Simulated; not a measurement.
# Sensitivity of the G0W0 gap of Y4S3N2 (C2/m), part 2 of 2

Aim: change settings of a G0W0 run on Y4S3N2 (C2/m) and see what moves.

G0W0 on PBE, plane waves, PAW; PAW set soft_1. Known limits of the many-body steps: not at the basis limit; no spin-orbit coupling.

So far. Step 2 (The base run: 4×4×2 mesh, 487 empty bands, screening to …): The gap on the mesh goes from 1.43 eV to 2.20 eV, a correction of +0.77 eV. Between the two edge states, bare exchange in place of the xc potential would open the gap by 7.25 eV, and correlation takes back 6.47 eV. Step 3 (Variant: norm-conserving files, smooth pair densities): The G0W0 gap on the mesh is 2.118 eV.

**4. Variant: all filled levels at the zone centre**

This step: G0W0 on PBE, plane waves, PAW; PAW set soft_1.

The input, input.yaml:

```yaml
crystal:
  lattice:
    - [6.4622478753, -1.9155154099, 0.0]
    - [6.4622478753, 1.9155154099, 0.0]
    - [-6.1150777327, 0.0, 7.7218549571]
  atoms:
    - { symbol: "Y", position: [0.76032434, 0.76032434, 0.64851811] }
    - { symbol: "Y", position: [0.23967566, 0.23967566, 0.35148189] }
    - { symbol: "Y", position: [0.43654668, 0.43654668, 0.14567864] }
    - { symbol: "Y", position: [0.56345332, 0.56345332, 0.85432136] }
    - { symbol: S, position: [0.0, 0.0, 0.0] }
    - { symbol: S, position: [0.17442465, 0.17442465, 0.78433872] }
    - { symbol: S, position: [0.82557535, 0.82557535, 0.21566128] }
    - { symbol: "N", position: [0.64303648, 0.64303648, 0.36114028] }
    - { symbol: "N", position: [0.35696352, 0.35696352, 0.63885972] }
kpoints:
  mp_grid: { grid: [4, 4, 2] }
hamiltonian:
  xc: pbe
  pseudopotentials: { kind: paw, paw: { folder: soft_1 } }
scf:
  occupations: { method: fixed }
gw:
  n_empty_bands: 434
  ecut_chi: 100
  qp_bands: [lowest, c2]
  qp_kpoints: [[0, 0, 0]]
  screening: { model: contour_deformation }
```

The run is started by

```sh
$ dft run input.yaml --threads 2 --pin off --max-ram 92160MiB --backend cuda --events-out ev --progress --plain --runs-dir out --devices 1 --max-vram 13GiB
```

Numbers of over 12 decimals in the logs are rounded to 6 here.

Output:

```text
GPUs: using 1 of 1 available (devices: 1).
[...]
GPU FFT provider: cuFFT
GPU libraries: cuBLAS 13.8.2, cuFFT 12.4.0, cuSOLVER 12.3.4
Crystal: 9 atoms, lattice volume = 191.171 Å³
Basis set: ecut = 420 eV, 3763 PW (Γ)
Bands: 45, of which v1, the nominal top of the filled ones, is band 36 counted from 1 (35 counted from 0)
Symmetry: 4 space group operations
[...]
k-points: 14 of 32
[...]
GPU buffer pool allocated for 165888 grid points (all kernels)
[...]
SCF iter   1: F=—  HF=-18889.034466 eV  |F-HF|=—  |Δ(HF+E_count)|=         —  Δρ=5.36e-2  dr2=1.05e1  ethr=3.10e-3  ⟨swp⟩=5.0  Hψ=2255  notcnv=0  defer=85
[...]
SCF iter  10: F=-18886.652592 eV  HF=-18886.652592 eV  |F-HF|=9.43e-9  |Δ(HF+E_count)|=   1.05e-7  Δρ=2.08e-6  dr2=1.34e-8  ethr=1.39e-10  ⟨swp⟩=14.3  Hψ=2780  notcnv=0
SCF 1 converged in 10 iterations: F = -18886.652592 eV  dr2 = 1.34e-8
[...]
G₀W₀ screening: q 1/14
[... further progress lines ...]
[...]
SCF converged after 10 iterations
Free energy (F): -18886.652592 eV
[...]
Internal energy: -18886.652592 eV  (E = F + TS)
E sigma→0 (E₀):  -18886.652592 eV
Fermi energy:    8.018904 eV
[...]
--- Band table (eV; the first three rows and the last of 14) ---
  k-point 0: bands = [... 32 lower, 6.7893, 7.1764, 7.3814, 7.8685, 9.8050, 10.7275, 11.1938, 11.4656, ... 5 higher]
  k-point 1: bands = [... 32 lower, 6.8577, 7.2538, 7.3109, 7.4444, 9.8545, 10.6396, 11.2803, 11.6065, ... 5 higher]
  k-point 2: bands = [... 32 lower, 6.9166, 7.2267, 7.2904, 7.5143, 10.8553, 11.2199, 11.4118, 11.7126, ... 5 higher]
  k-point 13: bands = [... 32 lower, 6.9358, 6.9749, 7.1607, 8.0189, 9.4882, 10.5241, 11.3590, 11.4298, ... 5 higher]
[...]
`?` marks the rows in doubt; gw_qp.tsv's column doubts and the gw_qp event give each row's grounds
[...]
0     1    -33.4731   -38.9116    11.8022   -26.3439  0.5994   -34.2572   -34.2386  root ?
     0     2    -33.4676   -38.9198    11.8015   -26.3561  0.6001   -34.2480   -34.2298  root
     0     3    -32.8594   -38.8947    11.7976   -26.3083  0.5983   -33.6670   -33.6482  root ?
     0     4    -32.8049   -38.9451    11.7704   -26.3859  0.6016   -33.6115   -33.5936  root
     0     5    -13.6877   -30.2069     6.3071   -22.7057  0.7102   -14.9251   -14.8818  root
     0     6    -13.6038   -30.3774     6.4579   -22.7465  0.7106   -14.8066   -14.7769  root
     0     7    -13.6019   -30.3322     6.2137   -22.8982  0.7116   -14.8636   -14.8222  root
     0     8    -13.5810   -30.4125     6.4062   -22.8241  0.7107   -14.7926   -14.7632  root
     0     9    -13.5185   -30.4348     5.9979   -23.1846  0.7137   -14.8179   -14.7709  root
     0    10    -13.5171   -30.4436     5.9996   -23.1883  0.7147   -14.8205   -14.7728  root
[...]
0    35      7.3814   -19.0437     2.4910   -16.0982  0.7481     6.9234     6.9268  root
     0    36      7.8685   -20.2317     2.8085   -17.1393  0.7421     7.5832     7.5845  root
     0    37      9.8050    -7.5458    -4.2775   -12.3603  0.7868    10.3461    10.3420  root
     0    38     10.7275    -7.7764    -4.5287   -12.9291  0.7791    11.3579    11.3514  root
```

Elapsed: 43 s, on 1 × NVIDIA H100 80GB HBM3 (shared by 6 runs) with 2 threads of AMD EPYC 7R13 (Zen 3), shared host; peak memory 1.7 GiB; 70 s of CPU time.

Absolute levels on the run's own zero. QP, by row:

```
k index  band  KS (eV)  Sigma_x (eV)  Sigma_c (eV)  Vxc (eV)       Z  QP linearised (eV)  QP (eV)  source         doubts
      0     1   -33.47        -38.91          11.8    -26.34  0.5994              -34.26   -34.24    root  z_under_floor
      0     2   -33.47        -38.92          11.8    -26.36  0.6001              -34.25   -34.23    root               
      0     3   -32.86        -38.89          11.8    -26.31  0.5983              -33.67   -33.65    root  z_under_floor
      0     4    -32.8        -38.95         11.77    -26.39  0.6016              -33.61   -33.59    root               
      0     5   -13.69        -30.21         6.307    -22.71  0.7102              -14.93   -14.88    root               
      0     6    -13.6        -30.38         6.458    -22.75  0.7106              -14.81   -14.78    root               
      0     7    -13.6        -30.33         6.214     -22.9  0.7116              -14.86   -14.82    root               
      0     8   -13.58        -30.41         6.406    -22.82  0.7107              -14.79   -14.76    root               
      0     9   -13.52        -30.43         5.998    -23.18  0.7137              -14.82   -14.77    root               
      0    10   -13.52        -30.44             6    -23.19  0.7147              -14.82   -14.77    root               
      0    11    -13.2        -30.31           6.4    -22.71  0.7001              -14.43    -14.4    root               
      0    12   -13.01        -30.39         6.073    -23.08  0.7089               -14.3   -14.26    root               
      0    13   -12.94        -30.38         6.014     -23.1  0.7108              -14.25   -14.21    root               
      0    14   -12.85        -30.49         6.148    -23.09  0.7058              -14.13   -14.09    root               
      0    15   -12.74        -30.57         6.081    -23.24  0.7121              -14.03   -13.99    root               
      0    16   -12.69        -30.61         6.051    -23.31  0.7108              -13.99   -13.95    root               
      0    17   -4.506        -24.22         7.542    -16.13  0.6389              -5.073   -5.055    root               
      0    18   -3.605         -24.9         7.171    -17.16  0.6967              -4.202   -4.178    root               
      0    19   -3.567        -24.71         7.249     -16.9  0.6501              -4.144   -4.126    root               
      0    20   -3.208        -27.26         7.802    -18.84  0.6298              -3.849   -3.832    root               
      0    21   -3.051        -26.98         7.439    -18.88  0.6525              -3.727   -3.705    root               
      0    22    3.848        -16.96         3.304    -12.87  0.7094               3.044    3.065    root               
      0    23    4.464        -17.85         3.187    -13.97  0.7255               3.759     3.77    root               
      0    24    4.745        -17.21         3.136    -13.33  0.7154               3.992    4.008    root               
      0    25    5.338         -16.8         2.864    -13.16  0.7287               4.542    4.559    root               
      0    26    5.479        -17.84         2.586    -14.56  0.7456               4.774    4.784    root               
      0    27    5.898        -18.17         2.987    -14.61   0.726               5.316    5.326    root               
      0    28    6.059        -18.24          2.67    -14.94  0.7398               5.429    5.438    root               
      0    29    6.487        -20.25         3.367    -16.49  0.7236               6.091    6.095    root               
      0    30    6.494        -18.63         2.755    -15.35  0.7381               5.959    5.965    root               
      0    31    6.547         -17.7         2.507    -14.53  0.7445               5.876    5.885    root               
      0    32    6.639        -19.37         2.962    -16.01  0.7304               6.235    6.239    root               
      0    33    6.789        -18.78         2.925    -15.48  0.7251               6.413    6.416    root               
      0    34    7.176        -18.22         2.307    -15.34  0.7527                 6.6    6.605    root               
      0    35    7.381        -19.04         2.491     -16.1  0.7481               6.923    6.927    root               
      0    36    7.869        -20.23         2.808    -17.14  0.7421               7.583    7.585    root               
      0    37    9.805        -7.546        -4.277    -12.36  0.7868               10.35    10.34    root               
      0    38    10.73        -7.776        -4.529    -12.93  0.7791               11.36    11.35    root
```

Against the base:

```
              setting        base       variant
          empty bands         487           434
screening cutoff (eV)         108           100
         levels asked    v3 to c3  lowest to c2
         points asked  band edges   [[0, 0, 0]]
```

**5. Summary of results**

| Property | Result |
| --- | --- |
| base | 2.20 eV, 48 s |
| norm-conserving files, smooth pair densities | 2.12 eV, 87 s |
| all filled levels at the zone centre | direct gap at the listed points 2.76 eV, 43 s |

**Reading.** Norm-conserving files, smooth pair densities: the gap moves by −0.08 eV (the plane-wave cutoff goes from 420 to 1240 eV). The variant differs from the base in files, empty bands, screening cutoff and pair densities together, so the change can't be laid to one of them. All filled levels at the zone centre: only the listed points were computed; the least direct gap there is 2.76 eV, with empty bands, screening cutoff, levels asked and points asked changed against the base. All runs here use a coarse mesh and modest cutoffs; they test settings and are not final values. The many-body steps are scalar-relativistic: spin-orbit coupling is not in them.

[Paths, hosts, dates, memory and timing lines, banners, echoed tables and standing remarks are left out of the program output.]

[Logs are printed without paths, hosts, clocks, repeated set-up lines and the standing remarks that a program may print on its own settings, such as how far it seeks lower states.]

[Runs of the session that timed out or met a known fault of the program may be left out.]

[Cells called generated may have been cut or substituted from an entry of the Crystallography Open Database or the Materials Project.]

[Hosts, paths, dates, database ids (printed as entryN), source tags and the programs' standing remarks are cut or masked in the printed files.]
